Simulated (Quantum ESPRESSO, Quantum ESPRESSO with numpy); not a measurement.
# Band extrema and thermoelectric coefficients of MgS, part 7 of 7

Wanted: the gap, valleys, effective masses and constant-relaxation-time transport of MgS.

Quantum ESPRESSO 7.5; DFT LDA, scalar-relativistic, plane waves, GBRV ultrasoft pseudopotentials.

So far. Step 6 (Bands along a path): On this path the gap is direct, 3.35 eV, with the valence top at Γ and the conduction bottom at Γ. Step 9 (Effective masses): The refined gap is 3.349 eV, within a few meV of the value on the ground-state mesh.

**10. Boltzmann transport at constant relaxation time**

Boltzmann transport with one relaxation time: doping only moves the chemical potential, and τ drops out of the Seebeck and Hall coefficients.

This step: DFT LDA, scalar-relativistic, plane waves, GBRV ultrasoft pseudopotentials (Quantum ESPRESSO with numpy post-processing).

Numbers from this step:

- hole density-of-states mass at 300 K: 1.61 m_e, all valleys
- electron density-of-states mass at 300 K: 0.255 m_e, all valleys; rough where light
- gap used: 3.349 eV

Rigid bands, constant relaxation time; rows that the mesh does not resolve are left out; y agrees with x. Transport, by row, the first 40 of 47 rows:

```
T (K)  doping (cm^-3, + holes)  mu - E_VBM (eV)  S x (uV/K)  S z (uV/K)  sigma/tau x (1/(Ω m s))  sigma/tau z (1/(Ω m s))  kappa_e/tau x (W/(m K s))  kappa_e/tau z (W/(m K s))  S² sigma/tau x (W/(m K² s))  S² sigma/tau z (W/(m K² s))  R_H, B along z (cm³/C)  Lorenz number (1e-8 V²/K²)  conductivity mass (m_e)  minority/majority carriers  mean S with tau ~ 1/DOS (uV/K)
  300                 -1.00e21            4.275       -27.8       -39.6                  5.80e19                  6.97e19                    4.46e14                    5.25e14                      4.47e10                      1.09e11                -0.00613                        2.54                    0.455                    7.90e-74                            30.1
  300                 -3.00e20            3.891       -19.1       -18.9                  2.37e19                  2.40e19                    1.71e14                    1.74e14                       8.62e9                       8.59e9                 -0.0208                        2.41                    0.356                    7.30e-67                            -5.3
  300                 -1.00e20            3.631       -37.7       -37.3                  9.24e18                  9.38e18                    6.57e13                    6.68e13                      1.31e10                      1.31e10                 -0.0624                        2.37                    0.303                    5.10e-62                           -20.5
  300                 -3.00e19            3.478       -77.4         -77                  3.02e18                  3.12e18                    2.02e13                    2.07e13                      1.81e10                      1.85e10                  -0.208                        2.22                    0.277                    6.30e-59                           -47.4
  300                 -1.00e19            3.404      -139.3      -138.8                  1.04e18                  1.08e18                    6.42e12                    6.63e12                      2.02e10                      2.08e10                  -0.626                        2.05                    0.267                    3.30e-57                          -102.3
  300                 -3.00e18            3.355      -227.6      -226.9                  3.18e17                  3.30e17                    1.83e12                    1.90e12                      1.65e10                      1.70e10                   -2.08                        1.92                    0.262                    7.50e-56                            -184
  300                 -1.00e18            3.321      -317.5      -316.6                  1.06e17                  1.11e17                    5.98e11                    6.21e11                      1.07e10                      1.11e10                   -6.25                        1.87                    0.261                    8.30e-55                          -270.7
  300                 -1.00e17            3.259      -513.6      -512.7                  1.07e16                  1.11e16                    5.93e10                    6.15e10                       2.82e9                       2.92e9                   -62.5                        1.85                     0.26                    9.10e-53                          -465.5
  300                  1.00e17           0.1612       786.6       727.1                  9.62e14                  6.01e15                     6.88e9                    2.80e10                       5.95e8                       3.18e9                    59.6                        1.76                     1.07                    9.20e-53                           679.4
  300                  1.00e18           0.1016       588.3       528.9                  9.63e15                  6.00e16                    6.89e10                    2.80e11                       3.33e9                      1.68e10                    5.96                        1.76                     1.07                    9.20e-55                           481.2
  300                  3.00e18           0.0729         494       434.7                  2.89e16                  1.79e17                    2.07e11                    8.39e11                       7.05e9                      3.38e10                    1.99                        1.76                     1.07                    1.00e-55                             387
  300                  1.00e19           0.0407       391.4       332.6                  9.66e16                  5.87e17                    6.97e11                    2.79e12                      1.48e10                      6.49e10                   0.596                        1.79                     1.08                    8.70e-57                             285
  300                  3.00e19           0.0094         300       242.3                  2.92e17                  1.68e18                    2.14e12                    8.29e12                      2.62e10                      9.89e10                     0.2                        1.85                     1.12                    8.70e-58                           194.9
  300                  1.00e20          -0.0311       208.3       152.7                  9.84e17                  4.93e18                    7.62e12                    2.67e13                      4.27e10                      1.15e11                  0.0624                        2.03                     1.22                    5.40e-59                           105.1
  300                  3.00e20          -0.0818         148        90.7                  3.00e18                  1.14e19                    2.49e13                    7.24e13                      6.56e10                      9.40e10                  0.0261                        2.34                     1.46                    2.50e-60                            39.2
  300                  1.00e21          -0.1573       110.9        60.9                  1.05e19                  2.36e19                    7.93e13                    1.76e14                      1.29e11                      8.74e10                  0.0126                        2.51                      1.9                    4.10e-62                             1.5
  600                 -1.00e21            4.254       -51.8       -64.6                  5.77e19                  6.81e19                    9.76e14                    1.09e15                      1.55e11                      2.84e11                -0.00615                        2.76                    0.461                    3.80e-37                            48.8
  600                 -3.00e20            3.885       -38.6         -39                  2.34e19                  2.37e19                    3.35e14                    3.43e14                      3.49e10                      3.61e10                 -0.0209                        2.39                     0.36                    1.60e-33                           -11.5
  600                 -1.00e20            3.623       -73.4       -72.8                  9.09e18                  9.23e18                    1.21e14                    1.24e14                      4.90e10                      4.89e10                 -0.0626                        2.23                    0.308                    7.60e-31                           -41.4
  600                 -3.00e19            3.461      -138.6      -137.6                  2.94e18                  3.02e18                    3.59e13                    3.67e13                      5.65e10                      5.71e10                  -0.209                        2.03                    0.285                    5.80e-29                           -96.5
  600                 -1.00e19             3.37      -217.9        -217                  1.01e18                  1.04e18                    1.16e13                    1.19e13                      4.78e10                      4.88e10                  -0.626                        1.92                    0.277                    1.00e-27                          -170.6
  600                 -3.00e18            3.295      -315.6      -314.6                  3.05e17                  3.15e17                    3.42e12                    3.51e12                      3.04e10                      3.12e10                   -2.09                        1.86                    0.274                    1.40e-26                          -265.8
  600                 -1.00e18            3.234      -408.4      -407.4                  1.02e17                  1.05e17                    1.13e12                    1.16e12                      1.70e10                      1.75e10                   -6.26                        1.85                    0.273                    1.40e-25                          -357.8
  600                 -1.00e17            3.114        -606        -605                  1.02e16                  1.06e16                    1.13e11                    1.16e11                       3.75e9                       3.86e9                   -62.6                        1.84                    0.273                    1.40e-23                            -555
  600                  1.00e17           0.3936       937.7       851.3                  1.02e15                  3.50e15                    1.69e10                    4.15e10                       8.99e8                       2.54e9                    92.5                        2.26                     1.52                    1.40e-23                           781.6
  600                  1.00e18           0.2745       739.4         653                  1.02e16                  3.50e16                    1.69e11                    4.15e11                       5.59e9                      1.49e10                    9.25                        2.27                     1.52                    1.40e-25                           583.2
  600                  3.00e18           0.2176       644.9       558.5                  3.07e16                  1.05e17                    5.08e11                    1.24e12                      1.28e10                      3.27e10                    3.09                        2.27                     1.53                    1.60e-26                           488.7
  600                  1.00e19           0.1549       541.7       455.5                  1.02e17                  3.47e17                    1.69e12                    4.14e12                      3.00e10                      7.20e10                   0.928                        2.27                     1.53                    1.40e-27                           385.5
  600                  3.00e19           0.0968       448.5         363                  3.08e17                  1.02e18                    5.07e12                    1.23e13                      6.18e10                      1.35e11                   0.312                        2.29                     1.55                    1.50e-28                           292.4
  600                  1.00e20           0.0303       349.8       266.4                  1.03e18                  3.22e18                    1.68e13                    4.04e13                      1.26e11                      2.29e11                   0.096                        2.33                      1.6                    1.30e-29                           193.7
  600                  3.00e20          -0.0371       267.4       189.9                  3.12e18                  8.48e18                    4.94e13                    1.15e14                      2.23e11                      3.06e11                   0.034                        2.42                     1.72                    1.10e-30                           112.7
  600                  1.00e21          -0.1266         190       132.9                  1.06e19                  2.14e19                    1.55e14                    3.27e14                      3.84e11                      3.78e11                  0.0112                        2.48                     1.98                    6.10e-32                            51.7
  900                 -3.00e20            3.872       -61.3         -64                  2.30e19                  2.34e19                    5.12e14                    5.45e14                      8.63e10                      9.58e10                  -0.021                        2.52                    0.366                    3.50e-22                           -17.1
  900                 -1.00e20            3.607      -105.8      -105.6                  8.86e18                  9.01e18                    1.70e14                    1.76e14                      9.93e10                      1.00e11                 -0.0628                        2.15                    0.316                    3.20e-20                           -62.8
  900                 -3.00e19             3.43      -183.7      -182.7                  2.84e18                  2.91e18                    5.00e13                    5.14e13                      9.59e10                      9.71e10                  -0.209                        1.96                    0.295                    1.00e-18                          -134.6
  900                 -1.00e19            3.317      -269.2      -268.2                  9.69e17                  9.94e17                    1.64e13                    1.68e13                      7.02e10                      7.15e10                  -0.628                        1.88                    0.288                    1.30e-17                          -217.1
  900                 -3.00e18            3.214      -369.5      -368.4                  2.93e17                  3.01e17                    4.88e12                    5.00e12                      4.00e10                      4.08e10                   -2.09                        1.85                    0.286                    1.70e-16                          -316.1
  900                 -1.00e18            3.126      -463.1      -462.1                  9.79e16                  1.01e17                    1.62e12                    1.66e12                      2.10e10                      2.15e10                   -6.28                        1.84                    0.285                    1.60e-15                          -409.3
  900                 -1.00e17            2.946      -661.1        -660                  9.80e15                  1.01e16                    1.62e11                    1.66e11                       4.28e9                       4.39e9                   -62.8                        1.84                    0.285                    1.60e-13                          -607.1
  900                  1.00e17           0.6612        1023       951.2                  1.05e15                  2.45e15                    2.32e10                    5.38e10                       1.10e9                       2.22e9                    96.5                        2.44                     1.85                    1.60e-13                           857.6
```

Mean of the diagonal. Table of Seebeck coefficient by p-type doping:

```
p-type doping (cm^-3)  300 K (μV/K)  600 K (μV/K)  900 K (μV/K)
               1.0e17           767           909           999
               1.0e18           568           711           801
               3.0e18           474           616           706
               1.0e19           372           513           603
               3.0e19           281           420           509
               1.0e20           190           322           408
               3.0e20           129           242           319
               1.0e21          94.2           171           233
```

The density of states has structure finer than the step of the table below, so its rows give means over 0.25 eV, whole bins alone (the curve runs from -1.5 to 4.82 eV). Peaks (eV: height): -0.580: 8.38.

The density of states by energy, zero at the valence-band maximum; means over each step:

```
energy (eV)  density of states (states/eV/cell)
      -1.25                                4.22
      -1.00                                5.08
      -0.75                                6.37
      -0.50                                6.33
      -0.25                                2.32
       0.00                               0.185
       0.25                                   0
       0.50                                   0
       0.75                                   0
       1.00                                   0
       1.25                                   0
       1.50                                   0
       1.75                                   0
       2.00                                   0
       2.25                                   0
       2.50                                   0
       2.75                                   0
       3.00                                   0
       3.25                             0.00121
       3.50                              0.0319
       3.75                              0.0661
       4.00                               0.103
       4.25                               0.367
       4.50                                1.21
```

Settings: bands on 18×18×10 points, 1432 star functions (5 a point), sums on 108×108×60; no shift of the gap.

The thermal density-of-states mass of electrons, 0.26 mₑ, agrees with 0.25 mₑ from the curvature and the valley count.

**11. Outcome**

| Property | Result |
| --- | --- |
| gap | 3.349 eV, direct |
| valence-band maximum | Γ |
| conduction-band minimum | Γ |
| electron masses (mₑ) | 0.244, 0.253, 0.253 |
| hole masses (mₑ) | 0.24, 3.46, 3.46 |
| Seebeck coefficient at 300 K, n-type 1e19 cm⁻³ (x, y, z) | -139, -139, -139 µV/K |
| Seebeck coefficient at 300 K, p-type 1e19 cm⁻³ (x, y, z) | 391, 391, 333 µV/K |

What this shows: MgS has a direct gap of 3.35 eV at this level, from Γ to Γ, with conductivity masses of 0.25 mₑ (from the curvature) for electrons and 0.63 mₑ for holes. The conduction valley is nearly isotropic. At 1e20 cm⁻³ and 300 K the power factor over τ is larger for holes, by a factor of 5.1; equal relaxation times are assumed, which favours heavy bands. Between 1e17 and 1e18 cm⁻³ the Seebeck coefficient of holes falls by 198 µV/K, the (k/e) ln 10 = 198 µV/K a decade of a non-degenerate gas. Semilocal functionals usually give gaps that are too small, and light masses that are too light along with them.

Wall times in the study that this comes from, which may hold more runs than are used here (Quantum ESPRESSO's pw.x, LDA, MgS, 4 atoms, cutoff 45 Ry), all on 4 MPI ranks of Arm Neoverse V1, shared host:

| run | k-mesh | dense mesh | runs | wall time |
| --- | --- | --- | --- | --- |
| SCF | 6×6×4 | – | 2 | 8.1 to 14 s each |
| cell relaxation | 6×6×4 | – | 1 | 1.7 min |
| states at fixed density | 18×18×10 | 18×18×10 | 1 | 71 s |
| bands at fixed density | – | – | 4 | 8.4 to 53 s each |

Each time is that of one step. Some steps read the files of earlier runs, which need not all be listed here.

[Launcher and loader lines and one remark on files are left out of these logs.]

[Logs are printed without paths, hosts, clocks, repeated set-up lines and the standing remarks that a program may print on its own settings, such as how far it seeks lower states.]

[Hosts, paths, dates, database ids (printed as entryN), source tags and the programs' standing remarks are cut or masked in the printed files.]
